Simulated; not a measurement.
# Grids, density cutoff and precision for a charged defect: V_Ti in BaTiO3 (R3m)

Question: how much does the real-space grids and precision change the (−3/−4) level of V_Ti in BaTiO3 (R3m), and what does each choice cost? Model: a cell of 40 host atoms with 1 Ti taken out.

Main program and level: unnamed code; plane-wave PAW DFT; relaxations with PBEsol, then single points with PBEsol, on supercells at fixed charge in a uniform background.

## (1) The structure

The cell holds 39 atoms: 8 Ba, 24 O and 7 Ti. Its edges and angles: a = 7.979 Å, b = 7.979 Å, c = 7.979 Å, α = 89.9°, β = 89.9°, γ = 89.9°. It derives from BaTiO3 (space group R3m). Nearest the centre at fractional (0.256, 0.256, 0.256): O4 at 1.88 Å, O2 at 1.88 Å, O3 at 1.88 Å, O12 at 2.12 Å, O24 at 2.12 Å, O8 at 2.12 Å, Ba35 at 3.39 Å, Ba25 at 3.43 Å. The cell carries charge −4.

Coordinates:

```xyz
39
Lattice="5.6352 3.2535 4.6172 -5.6352 3.2535 4.6172 0.0000 -6.5070 4.6172" Properties=species:S:1:pos:R:3 pbc="T T T"
Ba    0.0000    0.0000    0.0031
O    -1.3912    0.8032    4.5230
O     0.0000   -1.6064    4.5230
O     1.3912    0.8032    4.5230
Ba    0.0000   -3.2535    2.3117
Ti    0.0000   -3.2535    5.8508
O    -1.3912   -2.4503    6.8316
O     0.0000   -4.8599    6.8316
O     1.3912   -2.4503    6.8316
Ba   -2.8176    1.6267    2.3117
Ti   -2.8176    1.6267    5.8508
O    -4.2088    2.4299    6.8316
O    -2.8176    0.0204    6.8316
O    -1.4264    2.4299    6.8316
Ba   -2.8176   -1.6267    4.6203
Ti   -2.8176   -1.6267    8.1594
O    -4.2088   -0.8235    9.1402
O    -2.8176   -3.2331    9.1402
O    -1.4264   -0.8235    9.1402
Ba    2.8176    1.6267    2.3117
Ti    2.8176    1.6267    5.8508
O     1.4264    2.4299    6.8316
O     2.8176    0.0204    6.8316
O     4.2088    2.4299    6.8316
Ba    2.8176   -1.6267    4.6203
Ti    2.8176   -1.6267    8.1594
O     1.4264   -0.8235    9.1402
O     2.8176   -3.2331    9.1402
O     4.2088   -0.8235    9.1402
Ba    0.0000    3.2535    4.6203
Ti    0.0000    3.2535    8.1594
O    -1.3912    4.0567    9.1402
O     0.0000    1.6471    9.1402
O     1.3912    4.0567    9.1402
Ba    0.0000    0.0000    6.9289
Ti    0.0000    0.0000   10.4680
O    -1.3912    0.8032   11.4488
O     0.0000   -1.6064   11.4488
O     1.3912    0.8032   11.4488
```

The host's dielectric constants go in as inputs: (6.34, 6.34, 6.04) for the electrons alone, (86.50, 86.50, 48.10) with the ions, computed on the host (DFPT, PBEsol, on the LDA cell), and a cell off the functional's own equilibrium shifts the ionic part.

The cell's shortest repeat is 8.0 Å.

## (2) Relaxing both charge states, PBEsol

The study needs fixed structures, so each charge is relaxed once, at one point at (¼, ¼, ¼), from small random displacements that break the symmetry of the site.

The input, qm4.relax/input.yaml:

```yaml
crystal:
  lattice:
    - [2.8176009, 1.62674262, 2.30859315]
    - [-2.8176009, 1.62674262, 2.30859315]
    - [0.0, -3.2534853, 2.30859312]
  atoms:
    - { symbol: Ba, position: [0.000451, 0.000451, 0.000451] }
    - { symbol: Ti, position: [0.511453, 0.511453, 0.511453] }
    - { symbol: O, position: [0.488484, 0.982228, 0.488484] }
    - { symbol: O, position: [0.488484, 0.488484, 0.982228] }
    - { symbol: O, position: [0.982228, 0.488484, 0.488484] }
  supercell: [2, 2, 2]
  defects: [{ vacancy: 1 }]
total_charge: -4
basis:
  ecutwfc: 420
  xc_grid: 2
hamiltonian:
  xc: pbesol
  pseudopotentials: { kind: paw, paw: { folder: soft_1 }, xc_functional: pbe }
kpoints:
  mp_grid: { grid: [1, 1, 1], shift: [0.25, 0.25, 0.25] }
scf:
  occupations: { method: fixed }
  max_iter: 60
output:
  forces: true
  charged_corrections:
    epsilon: [6.34, 6.34, 6.04]
    static_epsilon: [86.5, 86.5, 48.1]
    defect_position: [0.255727, 0.255727, 0.255727]
relax:
  f_tol: 0.02
  max_steps: 60
  random_displacement: { amplitude: 0.05, seed: 5823 }
checkpoint:
  write: "../qm4.relax.run"
  compress: false
  write_wavefunctions: true
  write_every: 100000
```

On the command line:

```bash
> dft run input.yaml --threads 4 --pin off --max-ram 17899MiB --backend cpu --events-out ev --progress --plain --runs-dir out
```

Numbers of over 12 decimals in the logs are rounded to 6 here.

The program printed:

```text
[... repeated set-up lines and file paths are left out, and long positions are rounded to six places ...]
Engine: dft, aarch64-unknown-linux-gnu
Pseudopotentials: kind: paw
Pseudopotential: Ba, paw, valence charge 10, recommended cutoff 420 eV (normal), soft_1/Ba.paw
Pseudopotential: O, paw, valence charge 6, recommended cutoff 420 eV (normal), soft_1/O.paw
Pseudopotential: Ti, paw, valence charge 12, recommended cutoff 420 eV (normal), soft_1/Ti.paw
Functional definition: PBEsol
  exchange = pbesol_x
  correlation = pbesol_c
Crystal: 39 atoms, lattice volume = 507.910 Å³
Basis set: ecut = 420 eV, 9861 PW (Γ), exchange–correlation on 108×108×108 points (8 copies of the dense FFT grid, shifted against one another)
Bands: 195, of which v1, the nominal top of the filled ones, is band 156 counted from 1 (155 counted from 0)
Symmetry: 1 space group operations
k-points: 1
Non-local potential: Ba, projectors of the file, l = 0: 3, l = 1: 2, l = 2: 2, l = 3: 2
Non-local potential: O, projectors of the file, l = 0: 2, l = 1: 2, l = 2: 1
Non-local potential: Ti, projectors of the file, l = 0: 3, l = 1: 2, l = 2: 3, l = 3: 1
PAW form: soft (Blöchl's): semilocal exchange-correlation on the pseudo side does not see the compensation charge
PAW frozen core: Ba, regenerated for the run's functional, and the local potential with it (the file was generated under x = pbe(κ = 0.804, μ = 0.219515), c = pbe(β = 0.066725))
PAW frozen core: O, regenerated for the run's functional, and the local potential with it (the file was generated under x = pbe(κ = 0.804, μ = 0.219515), c = pbe(β = 0.066725))
PAW frozen core: Ti, regenerated for the run's functional, and the local potential with it (the file was generated under x = pbe(κ = 0.804, μ = 0.219515), c = pbe(β = 0.066725))
PAW one-centre angular grid: Ba, 194 points (default); XC on 64 Gauss nodes
PAW one-centre angular grid: O, 110 points (default); XC on 64 Gauss nodes
PAW one-centre angular grid: Ti, 590 points (default); XC on 64 Gauss nodes
Initial density: superposition of atomic densities (chi_scale 0.1, normalization cell, long waves kept (reshape's long-wave potential 0.15 eV rms))
Initial wavefunctions: pseudopotential atomic-orbital guess
Functional: x = pbesol(κ = 0.804, μ = 0.123457), c = pbesol(β = 0.046)
SCF iter   1: F=—  HF=-77697.319178 eV  |F-HF|=—  |Δ(HF+E_count)|=         —  Δρ=7.94e-2  dr2=3.09e1  ethr=3.10e-3  ⟨swp⟩=4.0  Hψ=578  notcnv=0  defer=36
preconditioner: auto → Resta (q_TF=auto, 2.515 Å⁻¹)  ε∞=5.7  [insulator: Δε(μ)=1.490 eV  Ē_g=11.803 eV  n_scr=146 (ndim 8)  ℏωp=25.5 eV  f_vac=0.000  ε∞_Penn≈5.7]
SCF iter   2: F=—  HF=-77690.174789 eV  |F-HF|=—  |Δ(HF+E_count)|=    7.14e0  Δρ=2.60e-2  dr2=5.66e0  ethr=3.10e-3  ⟨swp⟩=3.0  Hψ=365  notcnv=0  defer=35
SCF iter   3: F=—  HF=-77689.873921 eV  |F-HF|=—  |Δ(HF+E_count)|=   3.01e-1  Δρ=2.47e-2  dr2=3.52e0  ethr=1.81e-3  ⟨swp⟩=3.0  Hψ=268  notcnv=0  defer=36
SCF iter   4: F=—  HF=-77689.482297 eV  |F-HF|=—  |Δ(HF+E_count)|=   3.92e-1  Δρ=9.74e-3  dr2=6.82e-1  ethr=1.13e-3  ⟨swp⟩=2.0  Hψ=311  notcnv=0  defer=36
SCF iter   5: F=—  HF=-77689.393539 eV  |F-HF|=—  |Δ(HF+E_count)|=   8.88e-2  Δρ=3.37e-3  dr2=7.03e-2  ethr=2.19e-4  ⟨swp⟩=3.0  Hψ=264  notcnv=0  defer=37
SCF iter   6: F=—  HF=-77689.385460 eV  |F-HF|=—  |Δ(HF+E_count)|=   8.08e-3  Δρ=1.53e-3  dr2=1.34e-2  ethr=2.25e-5  ⟨swp⟩=3.0  Hψ=324  notcnv=0  defer=37
SCF iter   7: F=—  HF=-77689.386017 eV  |F-HF|=—  |Δ(HF+E_count)|=   5.57e-4  Δρ=5.88e-4  dr2=1.74e-3  ethr=4.29e-6  ⟨swp⟩=3.0  Hψ=283  notcnv=0  defer=37
SCF iter   8: F=—  HF=-77689.385571 eV  |F-HF|=—  |Δ(HF+E_count)|=   4.46e-4  Δρ=2.20e-4  dr2=2.92e-4  ethr=5.59e-7  ⟨swp⟩=2.0  Hψ=317  notcnv=0  defer=37
SCF iter   9: F=—  HF=-77689.385693 eV  |F-HF|=—  |Δ(HF+E_count)|=   1.22e-4  Δρ=1.49e-4  dr2=1.35e-4  ethr=9.35e-8  ⟨swp⟩=2.0  Hψ=295  notcnv=0  defer=37
[...]
E_ewald      = -20905.652666
  E_core_change = 3.034102  (= ΣΔE_core)
  E_smearing   = -0.000000  (= −TS)
  E_closure    = 0.000000  (closes the sum)
  E_deformation_potential = -84.378530  (in the stress; not in F)
  Σ components = -77693.444346   (vs F -77693.444346, Δ=0.00e0)
--- Forces (eV/Å), atoms counted from 1 ---
  atom   1  Ba     0.00070207     0.00033088     0.00078660
  atom   2  O      0.00302491    -0.00340575    -0.00232793
  atom   3  O      0.00341182     0.00086314    -0.00310678
  atom   4  O     -0.00559089    -0.00123538    -0.00153277
  atom   5  Ba    -0.00235497     0.00201509    -0.00445057
  atom   6  Ti    -0.00251141    -0.00466374     0.00107926
  atom   7  O     -0.00071415    -0.00136041     0.00243831
  atom   8  O     -0.00325206     0.00869864    -0.00213067
  atom   9  O      0.00001522    -0.00223661     0.00175214
  atom  10  Ba     0.00620647    -0.00322896    -0.00253334
  atom  11  Ti    -0.00653203     0.00410983     0.00656424
  atom  12  O      0.00636002    -0.00098894    -0.00048518
  atom  13  O      0.00088338     0.00191886    -0.00228483
  atom  14  O     -0.00107662     0.00203504    -0.00044535
[...]
atom  35  Ba     0.00055554     0.00126354    -0.00408465
  atom  36  Ti    -0.00094356     0.00399837    -0.00827949
  atom  37  O     -0.00352544    -0.00114450    -0.00064062
  atom  38  O      0.00040450    -0.00226318    -0.00159302
  atom  39  O      0.00131850     0.00154153    -0.00246868
  max |Σ_I F_I| component: 3.58e-5 eV/Å
--- Charged-cell corrections in eV (Makov–Payne, q = -4.000 e, ε = [86.500, 86.500, 48.100]) ---
  F (periodic)     = -77693.444346  (uncorrected; the corrections below are reported, never added to it)
  E_corr1          = +0.579448  (monopole, q²α_M/2ε̄L, of the cell on which ε is isotropic)
  F Makov-Payne    = -77692.864898  (F + E_corr1; no measured alignment; for a localised charge, not one spread in a band: unchecked)
  no potential alignment in this run, which stands beside a crystal: run the host's input off dft write-host-input, and read the two finished runs by dft place-levels (neither reads a slab, a wire or a sheet, whose cell leaves a vacuum)
--- Band table (eV) ---
  k-point 0: bands = ["-46.2936", "-46.2193", "-46.2192", "-46.2188", [... 187 left out ...] "16.8092", "16.8095", "16.9491", "16.9822"]
--- Relaxed structure (6 steps of the walk, 6 accepted, 0 SCFs on fresh bases) ---
  F+E_penalty+E_count = -77693.44434641 eV   max|allowed force component| = 1.019e-2 eV/Å
  atoms:
    - { symbol: Ba, position: [0.012091, 0.011890, 0.013046] }
    - { symbol: O, position: [0.241979, 0.515755, 0.242802] }
    - { symbol: O, position: [0.242005, 0.241892, 0.516917] }
    - { symbol: O, position: [0.516009, 0.241648, 0.242892] }
    - { symbol: Ba, position: [0.012237, 0.011935, 0.489056] }
    - { symbol: Ti, position: [0.257629, 0.257332, 0.747531] }
    - { symbol: O, position: [0.245906, 0.497720, 0.745886] }
    - { symbol: O, position: [0.241294, 0.240837, 0.975726] }
    - { symbol: O, position: [0.498014, 0.245592, 0.745759] }
    - { symbol: Ba, position: [0.012098, 0.487958, 0.013031] }
    - { symbol: Ti, position: [0.257587, 0.746305, 0.258537] }
    - { symbol: O, position: [0.241129, 0.974513, 0.242238] }
    - { symbol: O, position: [0.245796, 0.744570, 0.498948] }
    - { symbol: O, position: [0.497970, 0.744639, 0.246920] }
    - { symbol: Ba, position: [0.013217, 0.486901, 0.488092] }
    - { symbol: Ti, position: [0.259419, 0.753719, 0.754913] }
    - { symbol: O, position: [0.245963, 0.988308, 0.745547] }
    - { symbol: O, position: [0.246047, 0.744582, 0.989511] }
    - { symbol: O, position: [0.492420, 0.742426, 0.743537] }
    - { symbol: Ba, position: [0.488158, 0.011864, 0.013096] }
    - { symbol: Ti, position: [0.746544, 0.257338, 0.258558] }
    - { symbol: O, position: [0.744840, 0.497752, 0.246839] }
    - { symbol: O, position: [0.744903, 0.245679, 0.498928] }
[...]
- { symbol: Ba, position: [0.487224, 0.012901, 0.488192] }
    - { symbol: Ti, position: [0.753974, 0.259264, 0.754909] }
[...]
- { symbol: Ba, position: [0.487211, 0.486985, 0.014141] }
    - { symbol: Ti, position: [0.753996, 0.753735, 0.260421] }
[...]
- { symbol: O, position: [0.742703, 0.742422, 0.493401] }
    - { symbol: O, position: [0.988555, 0.744461, 0.246870] }
    - { symbol: Ba, position: [0.488449, 0.488229, 0.489439] }
    - { symbol: Ti, position: [0.757442, 0.757202, 0.758407] }
    - { symbol: O, position: [0.743000, 0.990335, 0.743819] }
    - { symbol: O, position: [0.742853, 0.742705, 0.991553] }
    - { symbol: O, position: [0.990605, 0.742627, 0.743982] }
[key lines of the parts left out:]
SCF converged after 7 iterations
Free energy (F): -77693.444346 eV
Fermi energy:    10.094081 eV
```

Run time: 30 s. Hardware: 4 threads of Arm Neoverse V1, shared host; peak memory 0.91 GiB; 1.9 min of CPU time.

The steps of the relaxation:

```csv
step,energy less that of the first step (eV),largest force component (eV/Å)
1,0.0000,2.9876
2,-3.6056,1.2549
3,-3.8769,0.5441
4,-4.0572,0.0418
5,-4.0572,0.0416
6,-4.0586,0.0102
```

The atoms that moved most (Å, from the sites as typed, ahead of the random displacement, the mean shift of all atoms taken out):

```csv
atom,dx,dy,dz,length
O4,0.154,0.088,0.091,0.199
O2,-0.153,0.089,0.091,0.199
O3,-0.001,-0.176,0.093,0.199
Ba15,0.147,0.085,-0.063,0.181
Ba30,0.000,-0.169,-0.062,0.180
Ba25,-0.146,0.084,-0.062,0.180
Ba5,0.000,0.157,0.053,0.165
Ba35,0.000,0.000,-0.165,0.165
```

Final coordinates:

```xyz
39
Lattice="5.6352 3.2535 4.6172 -5.6352 3.2535 4.6172 0.0000 -6.5070 4.6172" Properties=species:S:1:pos:R:3 pbc="T T T"
Ba    0.0011   -0.0069    0.1710
O    -1.5428    0.8854    4.6197
O     0.0006   -1.7892    4.6209
O     1.5461    0.8845    4.6197
Ba    0.0017   -3.1036    2.3697
Ti    0.0017   -3.1887    5.8292
O    -1.4190   -2.4341    6.8774
O     0.0026   -4.7804    6.7312
O     1.4224   -2.4333    6.8767
Ba   -2.6816    1.5421    2.3690
Ti   -2.7540    1.5839    5.8289
O    -4.1328    2.3788    6.7313
O    -2.8107   -0.0245    6.8764
O    -1.3900    2.4361    6.8774
Ba   -2.6693   -1.5489    4.5627
Ti   -2.7855   -1.6160    8.1634
O    -4.1833   -0.8356    9.1412
O    -2.8093   -3.2157    9.1427
O    -1.4088   -0.8206    9.1346
Ba    2.6840    1.5416    2.3692
Ti    2.7568    1.5837    5.8289
O     1.3924    2.4366    6.8770
O     2.8132   -0.0237    6.8773
O     4.1349    2.3804    6.7310
Ba    2.6729   -1.5495    4.5632
Ti    2.7878   -1.6156    8.1639
O     1.4108   -0.8210    9.1347
O     2.8119   -3.2159    9.1419
O     4.1857   -0.8358    9.1422
Ba    0.0013    3.0775    4.5633
Ti    0.0015    3.2108    8.1639
O    -1.3727    4.0316    9.1422
O     0.0016    1.6213    9.1352
O     1.3755    4.0320    9.1415
Ba    0.0012   -0.0072    6.7693
Ti    0.0014   -0.0071   10.4951
O    -1.3938    0.7994   11.4375
O     0.0008   -1.6188   11.4373
O     1.3974    0.7980   11.4378
```

The atoms nearest to the centre after the run:

```csv
atom,distance (Å)
O2,2.080
O4,2.082
O3,2.089
O8,2.241
O24,2.248
O12,2.250
Ba35,3.227
Ba30,3.242
Ba15,3.250
Ba25,3.254
```

```csv
charge,moment set (μB),steps,largest displacement (Å),time
−4,0,6,0.20,30 s
−3,1,10,0.22,2.1 min
```

The relaxation ends 104 meV an atom lower than the displaced start, with a largest force component of 0.010 eV/Å.

[end of part 1 of 2]

[Logs are printed without paths, hosts, clocks, repeated set-up lines and the standing remarks that a program may print on its own settings, such as how far it seeks lower states.]

[Hosts, paths, dates, database ids (printed as entryN), source tags and the programs' standing remarks are cut or masked in the printed files.]

[Where a table of states has a column of steps, it counts the stored structures, which are thinned; the runs took as many ionic steps or more.]

[For some hosts the program warned that the k-mesh of the response run may be too coarse for force constants and the static dielectric constant; such warnings are not shown here.]
